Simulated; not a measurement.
# Charge state +1 of H_i (bond centre, by P) in BP (F-43m), part 2 of 2

How does the lattice of BP (F-43m) respond to H_i (bond centre, by P) at charge +1, and which states lie at the filling edge? The model is a cell of 54 host atoms with 1 H put in.

Plane-wave PAW DFT, PBE; relaxation and single points of a defect supercell at fixed charge in a uniform background.

So far. Step 2 (Relaxation, PBE): Among the bonds that opened: P10–B35 1.97 to 2.79 Å.

### 3. Single point

Level of this step: plane-wave PAW DFT, PBE; single point of a charged defect supercell on the structure relaxed with PBE; PAW set soft_1.

The relaxed structure is kept and the sampling changed to a 2×2×2 shifted mesh. This run also reports how far each state near the gap is spread, and the spin density at the nuclei.

The sampling is now a 2×2×2 shifted mesh.

Contents of qp1_M2.point/input.yaml:

```yaml
crystal:
  checkpoint: "../qp1_M2.relax_smeared.run"
  host: checkpoint
total_charge: 1
basis:
  ecutwfc: 420
  xc_grid: 2
hamiltonian:
  xc: pbe
  pseudopotentials: { kind: paw, paw: { folder: soft_1 } }
kpoints:
  mp_grid: { grid: [2, 2, 2], shift: [0.5, 0.5, 0.5] }
magnetization:
  spin_polarized: true
  initial_magnetization: 2
  spin_locking: { lock_magnetization: hard }
scf:
  occupations: { method: fermi_dirac, width: 0.01 }
  max_iter: 60
output:
  forces: true
  eigenvalues: true
  charged_corrections:
    epsilon: 9.31
    static_epsilon: 9.42
    defect_position: [0.291667, 0.625, 0.625]
  eigenstates: { localisation: true }
  populations: true
  efg: {}
checkpoint:
  read: "../qp1_M2.relax_smeared.run"
  write: "../qp1_M2.point.run"
  compress: false
  write_wavefunctions: false
  write_every: 100000
```

Command:

```console
$ dft run input.yaml --threads 4 --pin off --max-ram 7536MiB --backend cpu --events-out ev --progress --plain --runs-dir out
```

Numbers of over 12 decimals in the logs are rounded to 6 here.

Log:

```text
[...]
crystal.checkpoint: the structure is that of <dir>, a `relax` run, at its step 16: its result, under pbe at a charge of 1 e; 55 atoms read, 0 with a starting moment; crystal.structure_sha256 for this input is
[...]
Crystal: 55 atoms, lattice volume = 635.029 Å³
Basis set: ecut = 420 eV, 12339 PW (Γ), exchange–correlation on 144×144×144 points (8 copies of the dense FFT grid, shifted against one another)
Bands: 164, of which v1, the nominal top of the filled ones, is band 108 counted from 1 (107 counted from 0)
Symmetry: 1 space group operations
[...]
k-points: 4 of 8 (time reversal used)
[...]
Starting moments: Σ|m| = 2 μB on 55 of 55 sites; this step starts from the density that it was given
[...]
iter 1 solved again at ethr=1.93e-4 eV; its pass at ethr=3.10e-3 eV (dr2=4.17e-1 eV) is discarded
[...]
SCF iter   8: F=-24658.031425 eV  HF=-24658.031425 eV  |F-HF|=7.09e-10  |Δ(HF+E_count)|=   2.12e-8  Δρ=2.89e-7 (↑2.79e-7 ↓2.89e-7)  dr2=3.32e-9  dr2_m=1.72e-11  M=2.000 μB ∫|m|=2.027 μB  ethr=1.82e-11  ⟨swp⟩=3.5  Hψ=2861  notcnv=0
SCF 1 converged in 8 iterations: F = -24658.031425 eV  dr2 = 3.32e-9
[...]
SCF converged after 8 iterations
Stability checked in part: among states of this total moment the steps that led to this state did not find it unstable. No probe was made; neither looks for a lower state of another moment (fixed_total_moment; see scf.lower_state_search)
Magnetization: 2.0000 μB (109.0000 up, 107.0000 down)
Absolute magnetization: 2.0282 μB (∫|ρ↑−ρ↓|, with the PAW one-centre terms)
[...]
Per-site moments (μB) at R_I (Å): [(0.014671, 0.808998), (0.00808949, 0.810695), (0.015619, 0.808462), [... 52 left out ...]
Free energy (F): -24658.031425 eV
[...]
Internal energy: -24658.031295 eV  (E = F + TS)
E sigma→0 (E₀):  -24658.031360 eV
Entropy (-TS):   -0.000130 eV (-0.002 meV/atom)
Fermi energy:    9.327943 (↑ 10.386956, ↓ 8.618291) eV
[...]
--- Forces (eV/Å), atoms counted from 1 ---
  atom   1  B     -0.24236534     0.07908471     0.07782694
  atom   2  P      0.24673003    -0.04778314    -0.04626295
  [... 7 atoms left out ...]
  atom  10  P      0.08769991    -0.07448394    -0.07417883
  [... 1 atom left out ...]
  atom  12  P      0.08444726    -0.19769571    -0.29352462
  [... 3 atoms left out ...]
  atom  16  P      0.08478402    -0.29406569    -0.19680162
  atom  17  B      0.11995960     0.01993643     0.01975118
  [... 10 atoms left out ...]
  atom  28  P      0.02321888    -0.15681614    -0.15624805
  atom  29  B     -0.19411833     0.35137049     0.04234167
  [... 3 atoms left out ...]
  atom  33  B     -0.19405506     0.04255276     0.34953915
  [... 1 atom left out ...]
  atom  35  B     -0.12816242     0.08646944     0.08534957
  [... 11 atoms left out ...]
  atom  47  B     -0.20765509     0.05412657     0.08431113
  [... 7 atoms left out ...]
  atom  55  H      0.01450014    -0.01569539    -0.01571867
  max |Σ_I F_I| component: 3.46e-6 eV/Å
--- PAW observables at the nuclei: V_zz in 10²¹ V/m², potentials from the cell's mean, atoms counted from 1 ---
  [... 18 lines on atoms farther from the defect left out ...]
  atom  10  P  V_zz =    +5.000698   η = 0.0877   by run symmetry: allowed
            electrostatic potential = -1495.532256 V   contact ρ = 16111.599689 e/Å³   contact ρ_s (e/Å³): all electrons +0.603425, valence +0.581051
  [... 2 lines on atoms farther from the defect left out ...]
  atom  12  P  V_zz =    -1.479173   η = 0.9372   by run symmetry: allowed
[...]
atom  16  P  V_zz =    -1.479600   η = 0.9371   by run symmetry: allowed
[...]
atom  17  B  V_zz =    -0.206086   η = 0.7903   by run symmetry: allowed
[...]
atom  28  P  V_zz =    -1.195084   η = 0.4532   by run symmetry: allowed
[...]
atom  29  B  V_zz =    -0.247029   η = 0.3692   by run symmetry: allowed
[...]
atom  33  B  V_zz =    -0.246711   η = 0.3704   by run symmetry: allowed
[...]
atom  35  B  V_zz =    +0.341901   η = 0.2544   by run symmetry: allowed
[...]
atom  47  B  V_zz =    +0.099668   η = 0.7036   by run symmetry: allowed
[...]
atom  55  H  V_zz =    +2.730904   η = 0.0002   by run symmetry: allowed
[...]
--- Charged-cell corrections in eV (Makov–Payne, q = +1.000 e, ε = 9.310 of the electrons, 9.420 with the ions) ---
[...]
E_corr1          = +0.259865  (monopole, q²α_M/2εL)
  F Makov-Payne    = n/a  (the rows are of the electrons' constant alone; dft place-levels tells what screens the charge)
[...]
--- Band table (eV; the first three rows and the last of 8) ---
[...]
[... further k-points left out ...]
--- Löwdin populations: 55 sites ---
  site symbol       q [e]    m [muB]
     0      B      3.6127     0.0254
     1      P      4.2932     0.0136
  [... 7 atoms left out ...]
     9      P      4.2979     0.4246
  [... 1 atom left out ...]
    11      P      4.2662     0.0140
  [... 3 atoms left out ...]
    15      P      4.2662     0.0140
    16      B      3.6387     0.0178
  [... 10 atoms left out ...]
    27      P      4.2643     0.0130
    28      B      3.6373     0.0196
  [... 3 atoms left out ...]
    32      B      3.6373     0.0196
  [... 1 atom left out ...]
    34      B      3.5750     0.2139
  [... 11 atoms left out ...]
    46      B      3.6116     0.0259
  [... 7 atoms left out ...]
    54      H      0.9504     0.0010
  spilling = 0.008057 (of n_electrons = 216.000000)
```

The job ended after 56 s (4 threads of Arm Neoverse V2, shared host; peak memory 2.4 GiB).

Under PBE at a 2×2×2 shifted mesh the largest force component on this structure is 0.35 eV/Å, so it isn't at rest in these settings.

States next to the filling edge at the first k-point, on the run's own zero (eigenstates.tsv). The participation number counts the atoms that a state is spread over, of 55; bands count from 0.

| spin | band | energy (eV) | occupation | participation | largest share on | share |
| --- | --- | --- | --- | --- | --- | --- |
| down | 100 | 7.673 | 1.00 | 50.6 | P50 | 0.03 |
| down | 101 | 7.741 | 1.00 | 47.0 | B1 | 0.04 |
| down | 102 | 7.774 | 1.00 | 47.1 | B25 | 0.03 |
| down | 103 | 7.973 | 1.00 | 51.8 | B3 | 0.03 |
| down | 104 | 8.121 | 1.00 | 52.8 | P54 | 0.03 |
| down | 105 | 8.131 | 1.00 | 53.9 | B45 | 0.02 |
| down | 106 | 8.855 | 0.00 | 53.4 | B23 | 0.02 |
| down | 107 | 9.039 | 0.00 | 53.3 | B53 | 0.02 |
| down | 108 | 10.258 | 0.00 | 16.7 | P10 | 0.19 |
| down | 109 | 10.818 | 0.00 | 54.2 | P38 | 0.02 |
| down | 110 | 10.837 | 0.00 | 54.2 | P38 | 0.02 |
| up | 103 | 7.924 | 1.00 | 52.1 | B3 | 0.03 |
| up | 104 | 8.059 | 1.00 | 52.5 | B45 | 0.03 |
| up | 105 | 8.092 | 1.00 | 53.5 | B9 | 0.02 |
| up | 106 | 8.805 | 1.00 | 53.3 | B23 | 0.02 |
| up | 107 | 8.970 | 1.00 | 53.2 | B21 | 0.02 |
| up | 108 | 9.809 | 1.00 | 11.7 | P10 | 0.24 |
| up | 109 | 10.784 | 0.00 | 54.1 | P2 | 0.02 |
| up | 110 | 10.808 | 0.00 | 54.2 | P38 | 0.02 |
| up | 111 | 10.833 | 0.00 | 49.2 | B35 | 0.05 |
| up | 112 | 11.131 | 0.00 | 51.1 | P18 | 0.03 |
| up | 113 | 11.140 | 0.00 | 51.1 | P30 | 0.03 |

Under PBE at the first k-point of a 2×2×2 shifted mesh, the highest filled state is spin up, spread over 12 of 55 atoms, and the lowest empty one, 0.95 eV below it, is spin down, spread over 53 of 55 atoms.

Löwdin populations of the atoms near the centre, and their excess over far atoms of the same element, which can also hold differences between inequivalent host sites (the log counts sites from 0):

| atom | distance from the centre (Å) | electrons | excess |
| --- | --- | --- | --- |
| H55 | 0.10 | 0.950 | - |
| B35 | 1.32 | 3.575 | -0.040 |
| P10 | 1.47 | 4.298 | 0.013 |
| P12 | 2.53 | 4.266 | -0.018 |
| B29 | 2.53 | 3.637 | 0.022 |
| P16 | 2.54 | 4.266 | -0.018 |
| P28 | 2.54 | 4.264 | -0.020 |
| B33 | 2.54 | 3.637 | 0.022 |

The largest moments in the atoms' spheres: P10 0.07, B35 0.04, B53 0.03, B31 0.03, B23 0.03, P46 0.02 μB.

Isotropic hyperfine couplings from the contact spin densities (Fermi contact term with core polarisation, no dipolar part), the largest:

| atom | isotope | distance from the centre (Å) | contact spin density (e/Å³) | A (MHz) |
| --- | --- | --- | --- | --- |
| P10 | 31P | 1.47 | 0.603 | 81.0 |
| P4 | 31P | 4.08 | 0.334 | 44.8 |
| P8 | 31P | 4.09 | 0.334 | 44.8 |
| P46 | 31P | 4.09 | 0.314 | 42.1 |
| B35 | 11B | 1.32 | 0.324 | 34.4 |
| B31 | 11B | 4.08 | 0.121 | 12.9 |
| B23 | 11B | 4.08 | 0.121 | 12.9 |
| B53 | 11B | 4.07 | 0.118 | 12.5 |
| P12 | 31P | 2.53 | -0.0697 | -9.4 |
| P16 | 31P | 2.54 | -0.0697 | -9.4 |

From the caveats of place-levels on the PBE run of this state at a 2×2×2 shifted mesh, each cut to its opening words:

- charge +1 (2 μB): it parts from the run at its places by a charge that spreads by about 3.8 Å along one vector (1.4 Å or more is wide), by its potential at epsilon 9.31, taken [...]
- charge +1 (2 μB): the host's ions (past the first shell or, of a walk that freed a part, those that it held) aren't shown at rest: they stand up to 0.072 Å off their sites, 7.51 [...]
- charge +1 (2 μB): its sublattices stand up to 0.0093 Å off the host's, which by the two runs' forces adds about +0.05 eV to its energy against the host's, and moves the band [...]
- charge +1 (2 μB): its moments are held at its close (magnetization.spin_locking), by a field of 0.678 eV a Bohr magneton, and its energy and levels are of the state that this [...]

### 4. What came out

```
charge                                                                 : +1
total moment                                                           : 2.00 μB, locked in the input
energy over the lowest state of this charge, uncorrected               : 1.09 eV
energy gained in the first finished relaxation of this state as set up : 10.91 eV, from the start as set up
largest displacement from the places given at the start                : 0.48 Å
neighbours of H55                                                      : B 1.23, P 1.56, P 2.46, P 2.48, P 2.48, B 2.59, B 2.59, B 2.63 Å
highest filled state at the first k-point                              : spin up, spread over 12 of 55 atoms
lowest empty state at the first k-point                                : 0.95 eV below it, spin down, spread over 53 of 55 atoms
```

What this shows: At charge +1 the cell relaxes by 10.91 eV from its start (a figure that depends in part on that start) in its first finished relaxation; after the last one (PBE) atoms stand up to 0.48 Å from the places given at the start; at the first k-point the highest filled state is spread over 12 of 55 atoms and the lowest empty one lies 0.95 eV below it. place-levels (PBE) holds charge +1 at 0 μB (lowest) and 2 μB (0.98 eV over the lowest), and puts (+1/−1) at 0.90 eV above the valence top, with a gap of 1.25 eV. Another run of this charge, with another spin or start, lies 1.09 eV lower under PBE at a 2×2×2 shifted mesh, so this is not the ground state. The energy fell by 10.913 eV from the randomly displaced start; against the sites as typed, P10 ends farthest off, by 0.48 Å, once the mean shift is taken out. Under PBE the spin or a carrier reads as spread out; as far as it is, those hyperfine couplings shrink as the cell grows and aren't those of a centre alone. Limits: PBE makes the gap too small and tends to spread out bound carriers; force components of up to 0.35 eV/Å remain in a run at the final settings.

[Logs are printed without paths, hosts, clocks, repeated set-up lines and the standing remarks that a program may print on its own settings, such as how far it seeks lower states.]

[Hosts, paths, dates, database ids (printed as entryN), source tags and the programs' standing remarks are cut or masked in the printed files.]

[A defect's name tells the site on which it was built; relaxed atoms can leave that site.]

[For some hosts the program warned that the k-mesh of the response run may be too coarse for force constants and the static dielectric constant; such warnings are not shown here.]
